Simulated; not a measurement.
# MnPd: which magnetic order is lowest

A self-consistent run ends on one state, which hangs on the start. Several orders of MnPd are therefore started and their energies compared.

Method: PBE; plane-wave spin-polarised DFT, collinear, PAW, self-consistent single point; PAW set soft_1.

## 1. The starting structure

The structure is tetragonal, space group P4/mmm (No. 123). The conventional cell has a = 2.877 Å, b = 2.877 Å, c = 3.585 Å, α = 90.00°, β = 90.00°, γ = 90.00°. Nearest to Mn lie 8 Pd at 2.71 Å and 4 Mn at 2.88 Å. Pd has 8 Mn at 2.71 Å and 4 Pd at 2.88 Å nearest. Farther neighbours are not listed.

## 2. Start 1: ferro +

The first start has every moment pointing the same way.

input.yaml reads:

```yaml
crystal:
  lattice:
    - [2.877, 0.0, 0.0]
    - [0.0, 2.877, 0.0]
    - [0.0, 0.0, 3.585]
  atoms:
    - { symbol: Mn, position: [0.0, 0.0, 0.0], spin: 3.5 }
    - { symbol: Pd, position: [0.5, 0.5, 0.5] }
magnetization:
  spin_polarized: true
kpoints:
  mp_grid: { grid: [10, 10, 10] }
hamiltonian:
  xc: pbe
  pseudopotentials: { kind: paw, paw: { folder: soft_1 } }
scf:
  occupations: { method: fermi_dirac, width: 0.05 }
  lower_state_search: "off"
checkpoint:
  write: ground.run
  compress: false
  write_wavefunctions: false
  write_every: 100000
```

On the command line:

```bash
> dft run input.yaml --threads 4 --pin off --max-ram 8192MiB --backend cpu --events-out ev --progress --plain --runs-dir out
```

Numbers of over 12 decimals in the logs are rounded to 6 here.

Log:

```text
Engine: dft, x86_64-unknown-linux-gnu
Pseudopotentials: kind: paw
Pseudopotential: Mn, paw, valence charge 15, recommended cutoff 420 eV (normal), soft_1/Mn.paw
Pseudopotential: Pd, paw, valence charge 18, recommended cutoff 420 eV (normal), soft_1/Pd.paw
Functional definition: PBE
  parameter kappa = 0.804
  parameter beta = 0.066725
  exchange = pbe_x(kappa = kappa, mu = beta*pi^2/3)
  correlation = pbe_c(beta = beta)
Crystal: 2 atoms, lattice volume = 29.674 Å³
Basis set: ecut = 420 eV, 575 PW (Γ)
Bands: 23, of which v1, the nominal top of the filled ones, is band 17 counted from 1 (16 counted from 0)
Symmetry: 16 space group operations
Space group: P4/mmm (ITA 123), of the structure as read, at distance tolerance 3.1e-5 Å
Magnetic group: BNS 123.339 (UNI 999), of the structure as read, at distance tolerance 3.1e-5 Å
k-points: 126 of 1000
Non-local potential: Mn, projectors of the file, l = 0: 3, l = 1: 2, l = 2: 3, l = 3: 1
Non-local potential: Pd, projectors of the file, l = 0: 2, l = 1: 2, l = 2: 2, l = 3: 1
PAW form: soft (Blöchl's): semilocal exchange-correlation on the pseudo side does not see the compensation charge
PAW one-centre angular grid: Mn, 590 points (default); XC on 64 Gauss nodes
PAW one-centre angular grid: Pd, 590 points (default); XC on 64 Gauss nodes
Initial density: superposition of atomic densities (chi_scale 0.1, normalization cell)
Starting moments: Σ|m| = 3.5 μB on 1 of 2 sites
Initial wavefunctions: pseudopotential atomic-orbital guess
Functional: x = pbe(κ = 0.804, μ = 0.219515), c = pbe(β = 0.066725)
SCF iter   1: F=—  HF=-10879.030694 eV  |F-HF|=—  |Δ(HF+E_count)|=         —  Δρ=3.59e-1 (↑1.99e-1 ↓3.59e-1)  dr2=1.26e2  dr2_m=3.49e0  M=1.578 μB ∫|m|=1.709 μB  β_m=0.30  ethr=3.10e-3  ⟨swp⟩=5.2  Hψ=22241  notcnv=0
preconditioner: auto → none  [metal: Δε(μ)=0.004 eV  Ē_g=8.410 eV  σ=0.050 eV  W_gap=0.02  n_scr=6 (ndim 8)  ℏωp=28.1 eV  f_vac=0.000  D(μ)=3.11/eV (n_scr^D=36)  sad-step TF]
SCF iter   2: F=—  HF=-10874.914946 eV  |F-HF|=—  |Δ(HF+E_count)|=    4.12e0  Δρ=1.86e-1 (↑1.86e-1 ↓1.11e-1)  dr2=2.30e1  dr2_m=4.31e-1  M=3.185 μB ∫|m|=3.214 μB  β_m=0.30  ethr=3.10e-3  ⟨swp⟩=3.2  Hψ=14878  notcnv=0  defer=96
SCF iter   3: F=—  HF=-10872.060694 eV  |F-HF|=—  |Δ(HF+E_count)|=    2.85e0  Δρ=6.92e-2 (↑4.67e-2 ↓6.92e-2)  dr2=1.49e0  dr2_m=5.71e-1  M=4.224 μB ∫|m|=4.248 μB  β_m=0.30  ethr=3.10e-3  ⟨swp⟩=3.0  Hψ=13708  notcnv=0  defer=280
SCF iter   4: F=—  HF=-10871.969419 eV  |F-HF|=—  |Δ(HF+E_count)|=   9.13e-2  Δρ=4.72e-2 (↑3.28e-2 ↓4.72e-2)  dr2=3.10e-1  dr2_m=3.67e-1  M=4.269 μB ∫|m|=4.306 μB  β_m=0.30  ethr=3.10e-3  ⟨swp⟩=2.0  Hψ=8931  notcnv=0  defer=277
SCF iter   5: F=—  HF=-10871.992480 eV  |F-HF|=—  |Δ(HF+E_count)|=   2.31e-2  Δρ=2.94e-2 (↑2.94e-2 ↓2.93e-2)  dr2=1.04e-2  dr2_m=2.29e-1  M=4.283 μB ∫|m|=4.333 μB  β_m=0.30  ethr=9.40e-4  ⟨swp⟩=2.6  Hψ=9781  notcnv=0  defer=277
Mixer restart at iter 5: flushing history
spin-set hold released at iteration 5 (the charge has settled, or the pull on large starting moments outlasts its swing): the magnetisation degrees of freedom join the quasi-Newton model from the next iteration; the mixer history was flushed
SCF iter   6: F=—  HF=-10872.019320 eV  |F-HF|=—  |Δ(HF+E_count)|=   2.68e-2  Δρ=2.37e-2 (↑2.12e-2 ↓2.37e-2)  dr2=1.37e-2  dr2_m=1.35e-1  M=4.303 μB ∫|m|=4.361 μB  β_m=0.65  ethr=3.15e-5  ⟨swp⟩=2.1  Hψ=9204  notcnv=0  defer=265
SCF iter   7: F=—  HF=-10872.401378 eV  |F-HF|=—  |Δ(HF+E_count)|=   3.82e-1  Δρ=5.59e-2 (↑3.63e-2 ↓5.59e-2)  dr2=3.33e0  dr2_m=3.50e-2  M=4.274 μB ∫|m|=4.367 μB  β_m=0.30  ethr=3.15e-5  ⟨swp⟩=3.1  Hψ=13733  notcnv=0  defer=264  recentre
SCF iter   8: F=—  HF=-10872.052655 eV  |F-HF|=—  |Δ(HF+E_count)|=   3.49e-1  Δρ=6.53e-3 (↑4.81e-3 ↓6.53e-3)  dr2=1.63e-3  dr2_m=8.64e-3  M=4.332 μB ∫|m|=4.419 μB  β_m=0.34  ethr=3.15e-5  ⟨swp⟩=3.0  Hψ=14009  notcnv=0  defer=231
SCF iter   9: F=—  HF=-10872.055049 eV  |F-HF|=—  |Δ(HF+E_count)|=   2.39e-3  Δρ=8.40e-4 (↑6.28e-4 ↓8.40e-4)  dr2=9.91e-5  dr2_m=1.09e-4  M=4.341 μB ∫|m|=4.439 μB  β_m=0.63  ethr=4.94e-6  ⟨swp⟩=2.0  Hψ=8139  notcnv=0  defer=231
SCF iter  10: F=—  HF=-10872.055187 eV  |F-HF|=—  |Δ(HF+E_count)|=   1.38e-4  Δρ=3.06e-4 (↑3.06e-4 ↓2.69e-4)  dr2=3.63e-5  dr2_m=9.58e-6  M=4.340 μB ∫|m|=4.441 μB  β_m=0.66  ethr=3.00e-7  ⟨swp⟩=2.0  Hψ=7594  notcnv=0  defer=231
SCF iter  11: F=—  HF=-10872.055207 eV  |F-HF|=—  |Δ(HF+E_count)|=   1.94e-5  Δρ=1.22e-4 (↑5.28e-5 ↓1.22e-4)  dr2=9.02e-6  dr2_m=8.27e-7  M=4.340 μB ∫|m|=4.442 μB  β_m=0.75  ethr=1.10e-7  ⟨swp⟩=2.7  Hψ=9605  notcnv=0  defer=231
SCF iter  12: F=—  HF=-10872.055206 eV  |F-HF|=—  |Δ(HF+E_count)|=   2.26e-7  Δρ=5.69e-5 (↑1.46e-5 ↓5.69e-5)  dr2=1.54e-6  dr2_m=2.01e-7  M=4.340 μB ∫|m|=4.442 μB  β_m=0.88  ethr=2.73e-8  ⟨swp⟩=1.0  Hψ=5560  notcnv=0  defer=231
SCF iter  13: F=-10872.055206 eV  HF=-10872.055206 eV  |F-HF|=1.71e-8  |Δ(HF+E_count)|=   1.01e-8  Δρ=1.03e-5 (↑5.50e-6 ↓1.03e-5)  dr2=3.05e-8  dr2_m=1.56e-8  M=4.339 μB ∫|m|=4.442 μB  ethr=3.03e-10  ⟨swp⟩=1.3  Hψ=13780  notcnv=0
SCF 1 converged in 13 iterations: F = -10872.055206 eV  dr2 = 3.05e-8
  greatest PAW one-centre occupation: 1.000 electrons in one spin orbital (limit 2), on the Mn atom at site 0 (counted from 0), in its partial waves of l = 1
SCF converged after 13 iterations
Magnetization: 4.3395 μB (18.6697 up, 14.3303 down)
Absolute magnetization: 4.4422 μB (∫|ρ↑−ρ↓|, with the PAW one-centre terms)
Spin contamination: 0.0946 ħ² per cell (⟨S²⟩ above its minimum at these occupations)
Per-site moments (μB) at R_I (Å): [(3.878482, 1.118447), (0.361766, 1.118447)]
Free energy (F): -10872.055206 eV
Harris-Foulkes:  -10872.055206 eV  (|F-HF|=1.71e-8)
Internal energy: -10872.048261 eV  (E = F + TS)
E sigma→0 (E₀):  -10872.051734 eV
Entropy (-TS):   -0.006946 eV (-3.473 meV/atom)
Fermi energy:    17.330422 eV
--- Per-component energies (eV) ---
  E_band       = -396.015135
  E_kinetic    = 763.009603
  E_local      = -4006.029183  (includes V_loc(G=0)·N_el)
  E_nonlocal   = 832.230526
  E_hartree    = 1553.399355
  E_xc         = -246.751722
  E_vxc        = -313.454438  (∫ρ·V_xc dr)
  E_paw        = -5140.018850  (= ΣΔE_a)
  E_vpaw       = -778.571584  (= ΣTr[D̂ρ^β])
  E_aug_tail   = 0.000334  (compensation charges beyond the density's cutoff)
  E_ewald      = -4627.888324
  E_smearing   = -0.006946  (= −TS)
  E_closure    = -0.000000  (closes the sum)
  Σ components = -10872.055206   (vs F -10872.055206, Δ=0.00e0)
```

It took 3.7 s on 4 threads of Intel Xeon at 2.60GHz (Ice Lake), shared host; peak memory 0.43 GiB; 9.6 s of CPU time.

Site moment by atom:

```tsv
atom	site moment (μB)
Mn1	3.88
Pd2	0.36
```

The run ends ferromagnetic, with moments up to 3.88 μB.

## 3. Start 2: antiferro q=(0,1/2,0) +−

Wavevectors q are in fractions of the reciprocal vectors of the first cell as typed.

Opposed moments come next; the k mesh has the same density, so that energies compare.

The cell is doubled to 4 atoms to hold this order.

input.yaml, the sections that differ from step 2:

```yaml
crystal:
  lattice:
    - [2.877, 0.0, 0.0]
    - [0.0, 5.754, 0.0]
    - [0.0, 0.0, 3.585]
  atoms:
    - { symbol: Mn, position: [0.0, 0.0, 0.0], spin: 3.5 }
    - { symbol: Mn, position: [0.0, 0.5, 0.0], spin: -3.5 }
    - { symbol: Pd, position: [0.5, 0.25, 0.5] }
    - { symbol: Pd, position: [0.5, 0.75, 0.5] }
kpoints:
  mp_grid: { grid: [10, 5, 10] }
# magnetization, hamiltonian, scf, checkpoint: as in step 2
```

Log:

```text
[...]
Crystal: 4 atoms, lattice volume = 59.347 Å³
Basis set: ecut = 420 eV, 1157 PW (Γ)
Bands: 44, of which v1, the nominal top of the filled ones, is band 33 counted from 1 (32 counted from 0)
Symmetry: 8 space group operations
[...]
k-points: 108 of 500
[...]
Starting moments: Σ|m| = 7 μB on 2 of 4 sites
Starting magnetic order: antiferromagnet; a translation exchanges its spin sublattices: spin-degenerate at every k-point
[...]
SCF iter   1: F=—  HF=-21758.049717 eV  |F-HF|=—  |Δ(HF+E_count)|=         —  Δρ=2.85e-1 (↑2.85e-1 ↓2.85e-1)  dr2=2.46e2  dr2_m=6.32e0  M=0.000 μB ∫|m|=3.410 μB  β_m=0.30  ethr=3.10e-3  ⟨swp⟩=5.1  Hψ=15203  notcnv=0  defer=57
[...]
spin=Collinear: Kerker preconditioning applied to the charge; magnetization (m = ρ↑ − ρ↓) channel mixes plain (no charge-response kernel on spin).
SCF iter   2: F=—  HF=-21750.142867 eV  |F-HF|=—  |Δ(HF+E_count)|=    7.91e0  Δρ=1.51e-1 (↑1.51e-1 ↓1.51e-1)  dr2=4.42e1  dr2_m=8.17e-1  M=0.000 μB ∫|m|=6.300 μB  β_m=0.30  ethr=3.10e-3  ⟨swp⟩=4.0  Hψ=12003  notcnv=0  defer=210
[...]
SCF iter  12: F=-21744.355734 eV  HF=-21744.355734 eV  |F-HF|=4.23e-8  |Δ(HF+E_count)|=   4.40e-7  Δρ=7.13e-6 (↑7.13e-6 ↓7.13e-6)  dr2=5.38e-8  dr2_m=1.03e-8  M=0.000 μB ∫|m|=8.222 μB  ethr=1.52e-10  ⟨swp⟩=2.0  Hψ=12976  notcnv=0
SCF 1 converged in 12 iterations: F = -21744.355734 eV  dr2 = 5.38e-8
[...]
SCF converged after 12 iterations
Magnetization: 0.0000 μB (33.0000 up, 33.0000 down)
Absolute magnetization: 8.2438 μB (∫|ρ↑−ρ↓|, with the PAW one-centre terms)
[...]
Per-site moments (μB) at R_I (Å): [(3.837349, 1.118447), (-3.837349, 1.118447), (1.7971970950333654e-16, 1.118447), (-1.6754739579195473e-16, 1.118447)]
Free energy (F): -21744.355734 eV
[...]
Internal energy: -21744.339258 eV  (E = F + TS)
E sigma→0 (E₀):  -21744.347496 eV
Entropy (-TS):   -0.016477 eV (-4.119 meV/atom)
Fermi energy:    17.269385 eV
[...]
```

Wall time 3.8 s (4 threads); peak memory 0.62 GiB; 14 s of CPU time.

Site moment by atom:

```tsv
atom	site moment (μB)
Mn1	3.84
Mn2	-3.84
Pd3	0.00
Pd4	0.00
```

The run ends antiferromagnetic, with moments up to 3.84 μB, 61.3 meV an atom below the first run in free energy.

## 4. Order 3, typed as antiferro q=(0,0,1/2) +−

The density is converged from the given moments; the state reached depends on that start.

The cell is doubled to 4 atoms to hold this order.

This run holds the same structure in another cell (b 5.754 → 2.877 Å, c 3.585 → 7.170 Å).

input.yaml, the sections that differ from step 3:

```yaml
crystal:
  lattice:
    - [2.877, 0.0, 0.0]
    - [0.0, 2.877, 0.0]
    - [0.0, 0.0, 7.17]
  atoms:
    - { symbol: Mn, position: [0.0, 0.0, 0.0], spin: 3.5 }
    - { symbol: Mn, position: [0.0, 0.0, 0.5], spin: -3.5 }
    - { symbol: Pd, position: [0.5, 0.5, 0.25] }
    - { symbol: Pd, position: [0.5, 0.5, 0.75] }
kpoints:
  mp_grid: { grid: [10, 10, 5] }
# magnetization, hamiltonian, scf, checkpoint: as in step 3
```

Log:

```text
[...]
Crystal: 4 atoms, lattice volume = 59.347 Å³
Basis set: ecut = 420 eV, 1155 PW (Γ)
Bands: 44, of which v1, the nominal top of the filled ones, is band 33 counted from 1 (32 counted from 0)
Symmetry: 16 space group operations
[...]
k-points: 63 of 500
[...]
Starting moments: Σ|m| = 7 μB on 2 of 4 sites
[...]
Absolute magnetization: 8.3391 μB (∫|ρ↑−ρ↓|, with the PAW one-centre terms)
[...]
Per-site moments (μB) at R_I (Å): [(3.871073, 1.118447), (-3.871073, 1.118447), (-2.377085442578834e-16, 1.118447), (2.614921079462619e-16, 1.118447)]
Free energy (F): -21744.072418 eV
[...]
Internal energy: -21744.048253 eV  (E = F + TS)
E sigma→0 (E₀):  -21744.060335 eV
Entropy (-TS):   -0.024165 eV (-6.041 meV/atom)
Fermi energy:    17.396729 eV
[...]
[key lines of the parts left out:]
SCF converged after 12 iterations
Magnetization: 0.0000 μB (33.0000 up, 33.0000 down)
```

Run time: 2.3 s. Hardware: 4 threads; peak memory 0.52 GiB; 8.2 s of CPU time.

Site moment by atom:

```tsv
atom	site moment (μB)
Mn1	3.87
Mn2	-3.87
Pd3	0.00
Pd4	0.00
```

The run ends antiferromagnetic, with moments up to 3.87 μB, 9.50 meV an atom above the first run in free energy.

## 5. Run 4 (antiferro q=(1/2,1/2,1/2) +−)

A self-consistent run from these starting moments shows which magnetic state they lead to.

The cell is doubled to 4 atoms to hold this order.

This run holds the same structure in another cell (a 2.877 → 5.754 Å, b 2.877 → 4.069 Å, c 7.170 → 4.597 Å, α 90.0 → 63.7°, β 90.0 → 51.3°, γ 90.0 → 45.0°).

input.yaml, the sections that differ from step 4:

```yaml
crystal:
  lattice:
    - [5.754, 0.0, 0.0]
    - [2.877, 2.877, 0.0]
    - [2.877, 0.0, 3.585]
  atoms:
    - { symbol: Mn, position: [0.0, 0.0, 0.0], spin: 3.5 }
    - { symbol: Mn, position: [0.5, 0.0, 0.0], spin: -3.5 }
    - { symbol: Pd, position: [0.75, 0.5, 0.5] }
    - { symbol: Pd, position: [0.25, 0.5, 0.5] }
kpoints:
  mp_grid: { grid: [5, 10, 10] }
# magnetization, hamiltonian, scf, checkpoint: as in step 4
```

Log:

```text
[...]
Crystal: 4 atoms, lattice volume = 59.347 Å³
Basis set: ecut = 420 eV, 1175 PW (Γ)
Bands: 44, of which v1, the nominal top of the filled ones, is band 33 counted from 1 (32 counted from 0)
Symmetry: 16 space group operations
[...]
k-points: 63 of 500
[...]
Starting moments: Σ|m| = 7 μB on 2 of 4 sites
[...]
Absolute magnetization: 8.1194 μB (∫|ρ↑−ρ↓|, with the PAW one-centre terms)
[...]
Per-site moments (μB) at R_I (Å): [(3.817580, 1.118447), (-3.817580, 1.118447), (1.725712266821804e-17, 1.118447), (-1.7257122668218298e-17, 1.118447)]
Free energy (F): -21744.456349 eV
[...]
Internal energy: -21744.440443 eV  (E = F + TS)
E sigma→0 (E₀):  -21744.448396 eV
Entropy (-TS):   -0.015906 eV (-3.976 meV/atom)
Fermi energy:    17.278166 eV
[...]
[key lines of the parts left out:]
SCF converged after 13 iterations
Magnetization: 0.0000 μB (33.0000 up, 33.0000 down)
```

Elapsed: 2.9 s, on 4 threads; peak memory 0.54 GiB; 11 s of CPU time.

The run ends antiferromagnetic, with moments up to 3.82 μB, 86.5 meV an atom below the first run in free energy.

## 6. Run 5 (antiferro q=(1/2,1/2,0) +−)

This order needs a doubled cell of 4 atoms.

This run holds the same structure in another cell (c 4.597 → 3.585 Å, α 63.7 → 90.0°, β 51.3 → 90.0°).

input.yaml, the sections that differ from step 5:

```yaml
crystal:
  lattice:
    - [5.754, 0.0, 0.0]
    - [2.877, 2.877, 0.0]
    - [0.0, 0.0, 3.585]
  atoms:
    - { symbol: Mn, position: [0.0, 0.0, 0.0], spin: 3.5 }
    - { symbol: Mn, position: [0.5, 0.0, 0.0], spin: -3.5 }
    - { symbol: Pd, position: [0.0, 0.5, 0.5] }
    - { symbol: Pd, position: [0.5, 0.5, 0.5] }
# magnetization, kpoints, hamiltonian, scf, checkpoint: as in step 5
```

Log:

```text
[...]
Crystal: 4 atoms, lattice volume = 59.347 Å³
Basis set: ecut = 420 eV, 1163 PW (Γ)
Bands: 44, of which v1, the nominal top of the filled ones, is band 33 counted from 1 (32 counted from 0)
Symmetry: 16 space group operations
[...]
k-points: 72 of 500
[...]
Starting moments: Σ|m| = 7 μB on 2 of 4 sites
[...]
Absolute magnetization: 8.2058 μB (∫|ρ↑−ρ↓|, with the PAW one-centre terms)
[...]
Per-site moments (μB) at R_I (Å): [(3.838031, 1.118447), (-3.838031, 1.118447), (7.894621986975293e-17, 1.118447), (-8.79044653710031e-17, 1.118447)]
Free energy (F): -21744.654392 eV
[...]
Internal energy: -21744.647583 eV  (E = F + TS)
E sigma→0 (E₀):  -21744.650987 eV
Entropy (-TS):   -0.006809 eV (-1.702 meV/atom)
Fermi energy:    17.786852 eV
[...]
[key lines of the parts left out:]
SCF converged after 12 iterations
Magnetization: 0.0000 μB (33.0000 up, 33.0000 down)
```

Wall time 3.1 s (4 threads); peak memory 0.53 GiB.

The run ends antiferromagnetic, with moments up to 3.84 μB, 136 meV an atom below the first run in free energy.

## 7. Run 6 (antiferro q=(0,1/2,1/2) +−)

This order needs a doubled cell of 4 atoms.

This run holds the same structure in another cell (a 5.754 → 2.877 Å, b 4.069 → 5.754 Å, c 3.585 → 4.597 Å, α 90.0 → 51.3°, γ 45.0 → 90.0°).

input.yaml, the sections that differ from step 6:

```yaml
crystal:
  lattice:
    - [2.877, 0.0, 0.0]
    - [0.0, 5.754, 0.0]
    - [0.0, 2.877, 3.585]
  atoms:
    - { symbol: Mn, position: [0.0, 0.0, 0.0], spin: 3.5 }
    - { symbol: Mn, position: [0.0, 0.5, 0.0], spin: -3.5 }
    - { symbol: Pd, position: [0.5, 0.0, 0.5] }
    - { symbol: Pd, position: [0.5, 0.5, 0.5] }
kpoints:
  mp_grid: { grid: [10, 5, 10] }
# magnetization, hamiltonian, scf, checkpoint: as in step 6
```

Log:

```text
[...]
Crystal: 4 atoms, lattice volume = 59.347 Å³
Basis set: ecut = 420 eV, 1155 PW (Γ)
Bands: 44, of which v1, the nominal top of the filled ones, is band 33 counted from 1 (32 counted from 0)
Symmetry: 8 space group operations
[...]
k-points: 108 of 500
[...]
Starting moments: Σ|m| = 7 μB on 2 of 4 sites
[...]
Absolute magnetization: 8.2680 μB (∫|ρ↑−ρ↓|, with the PAW one-centre terms)
[...]
Per-site moments (μB) at R_I (Å): [(3.855282, 1.118447), (-3.855282, 1.118447), (-2.780551799955738e-16, 1.118447), (4.1136641931697057e-16, 1.118447)]
Free energy (F): -21744.128945 eV
[...]
Internal energy: -21744.104282 eV  (E = F + TS)
E sigma→0 (E₀):  -21744.116614 eV
Entropy (-TS):   -0.024663 eV (-6.166 meV/atom)
Fermi energy:    17.446167 eV
[...]
[key lines of the parts left out:]
SCF converged after 13 iterations
Magnetization: 0.0000 μB (33.0000 up, 33.0000 down)
```

Wall time 4.3 s (4 threads); peak memory 0.63 GiB.

The run ends antiferromagnetic, with moments up to 3.86 μB, 4.63 meV an atom below the first run in free energy.

## 8. The states side by side

Lowest of the starts tried; no proof of the ground state. Ranking, by row:

```tsv
typed order	final state	order kept	energy over the lowest (meV an atom)	energy (meV a magnetic atom)	largest moment (μB)	net moment (μB a cell)	atoms
antiferro q=(1/2,1/2,0) +-	antiferromagnetic	yes	0	0	3.838	0	4
antiferro q=(1/2,1/2,1/2) +-	antiferromagnetic	yes	49.51	99.02	3.818	0	4
antiferro q=(0,1/2,0) +-	antiferromagnetic	yes	74.66	149.3	3.837	0	4
antiferro q=(0,1/2,1/2) +-	antiferromagnetic	yes	131.4	262.7	3.855	0	4
ferro +	ferromagnetic	yes	136	272	3.878	4.339	2
antiferro q=(0,0,1/2) +-	antiferromagnetic	yes	145.5	291	3.871	0	4
```

## 9. Check by the couplings

Couplings from a run on the lowest state (constrained moments), the nearest shells, then any above a tenth of the largest J:

```tsv
pair	distance (Å)	mean J (meV)	range within the shell (meV)
Mn–Mn	2.88	-24.1	0
Mn–Mn	3.58	11.8	0
Mn–Mn	4.07	3.68	0
Mn–Mn	4.60	-3.29	0
Mn–Mn	5.42	-2.72	0
Mn–Mn	5.75	3.06	0
Mn–Mn	6.43	0.217	0
Mn–Mn	6.78	0.914	0
```

With E = −Σ J e·e over ordered pairs, summed pair by pair out to 11.13 Å, the orders cost (meV a magnetic atom):

```tsv
typed order	self-consistent	from the couplings
antiferro q=(1/2,1/2,0) +-	0.0	0.0
antiferro q=(1/2,1/2,1/2) +-	99.0	73.8
antiferro q=(0,1/2,0) +-	149.3	118.1
antiferro q=(0,1/2,1/2) +-	262.7	217.2
ferro +	272.0	245.6
antiferro q=(0,0,1/2) +-	291.0	215.6
```

## 10. Results

```json
{
  "lowest state found": "antiferromagnetic (typed antiferro q=(1/2,1/2,0) +−)",
  "largest site moment in that state": "3.84 μB",
  "net moment a cell in that state": "0 μB",
  "next state": "antiferromagnetic, 99.0 meV a magnetic atom higher"
}
```

Of the runs that finished, the antiferromagnetic state from the start «antiferro q=(1/2,1/2,0) +−» lies lowest, with moments up to 3.84 μB, 99 meV a magnetic atom below the next, another antiferromagnetic state. The moments on Mn change by no more than 2 % between the orders, so they keep their size. The couplings rank the orders otherwise than the self-consistent runs; why was not tested.

What this leaves open: Only free energies at a smearing of 0.05 eV are compared; with states at the Fermi level the differences shift at zero width. Only 6 distinct end states were reached, which is no proof of the ground state: further patterns and wavevectors are not in the ranking. The cell is a database entry; whether it is the phase that this substance takes at low temperature was not checked, so the results belong to this structure alone. The program's own search for lower states was off in the run that this rests on.

[Logs and program files are shortened in this print: banners, set-up blocks, solver, clock and traceback lines can be left out without a mark of their own.]

[Logs are printed without paths, hosts, clocks, repeated set-up lines and the standing remarks that a program may print on its own settings, such as how far it seeks lower states.]

[Hosts, paths, dates, database ids (printed as entryN), source tags and the programs' standing remarks are cut or masked in the printed files.]

[Where a cell is said to come from a database of computed structures, the database is the Materials Project.]
